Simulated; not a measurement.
# Direct or indirect: MgTe (F-43m)

```xyz
2
Lattice="0.0000 3.2320 3.2320 3.2320 0.0000 3.2320 3.2320 3.2320 0.0000" Properties=species:S:1:pos:R:3 pbc="T T T"
Te    1.6160    1.6160    1.6160
Mg    0.0000    0.0000    0.0000
```

Method: PBE, independent particles, without spin-orbit coupling, line width 0.1 eV (Gaussian). The band structure gives a fundamental gap of 2.42 eV. The spectrum of vertical transitions near the edge:

```tsv
E (eV)	Im ε, E ∥ xyz
1.98	0.00
2.10	0.00
2.22	0.00
2.34	0.03
2.46	0.26
2.58	0.54
2.70	0.72
2.82	0.87
2.94	1.00
3.06	1.13
3.18	1.29
3.30	1.47
3.42	1.72
3.54	2.38
3.66	5.10
```

**Question.** Is the gap direct or indirect, and about where do vertical transitions set in?

**Answer.** Direct: the band path has its least direct gap at the fundamental one, 2.42 eV, and the curves rise from there. Lines are broadened by 0.1 eV, which spreads the edge.

Run times and hardware (PBE, MgTe, 2 atoms, k-mesh 6×6×6, cutoff 420 eV), all on 4 threads of Intel Xeon Platinum 8259CL at 2.50GHz (Skylake/Cascade Lake), shared host:

| run | dense mesh | wall time |
| --- | --- | --- |
| SCF and bands | – | 1.5 s |
| SCF and optical response | 8×8×8 | 8.8 s |

[Logs are printed without paths, hosts, clocks, repeated set-up lines and the standing remarks that a program may print on its own settings, such as how far it seeks lower states.]
